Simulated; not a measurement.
Records of electronic-structure calculations.

## TiBr2 (model structure) sheet: optical absorption

The cell holds 3 atoms: 2 Br and 1 Ti. Cell: a = 3.506 Å, b = 3.506 Å, c = 18.380 Å, α = 90.0°, β = 90.0°, γ = 120.0°. All I replaced by Br in a single layer of TiI2. Vacuum lies along c.

```
Br Ti
1.0
     3.50623    0.00000    0.00000
    -1.75312    3.03649    0.00000
     0.00000    0.00000   18.38000
Br Ti
2 1
Direct
  0.00000 0.00000 0.59187
  0.66667 0.33333 0.40813
  0.33333 0.66667 0.50000
```

```yaml
method: DFT, PBE, plane-wave PAW, default files, scalar-relativistic, independent-particle optical response without local fields (and 2 further levels or steps)
program: unnamed code
settings_of_one_run: response mesh 21×21×1, line width 0.15 eV, carrier damping 0.05 eV, cutoff 420 eV, Fermi-Dirac occupations, smearing width 0.05 eV, geometry relaxed
cost: 3 runs, 19 s in all on 4 threads of AMD EPYC 9R45, shared host (the runs of this entry)
notes: Values taken over the cell’s volume include its vacuum. The program’s warnings: optics band completion and optics on partly filled bands. The Fermi-Dirac width of 0.05 eV acts as an electron temperature of 580 K in the carriers’ term. The carriers’ damping of 0.05 eV is typed, not computed; it shapes the response at the lowest energies. The run has no spin polarisation; magnetic order or correlation, untested here, could change the spectrum.
gap_on_the_path: 0 eV
strongest_absorbance_peak: 11.5 eV
peak_absorbance: 17.9 %
```

At this level (PBE, independent particles) the TiBr2 sheet is metallic or nearly so and absorbs 0.4 % of green light at normal incidence. In the base run the highest peak of the absorbance, the carriers’ rise at the lowest energies apart, is 17.9 % of normally incident light, at 11.55 eV (E ∥ x, up to 15 eV).

[Logs are printed without paths, hosts, clocks, repeated set-up lines and the standing remarks that a program may print on its own settings, such as how far it seeks lower states.]

[Hosts, paths, dates, database ids (printed as entryN), source tags and the programs' standing remarks are cut or masked in the printed files.]
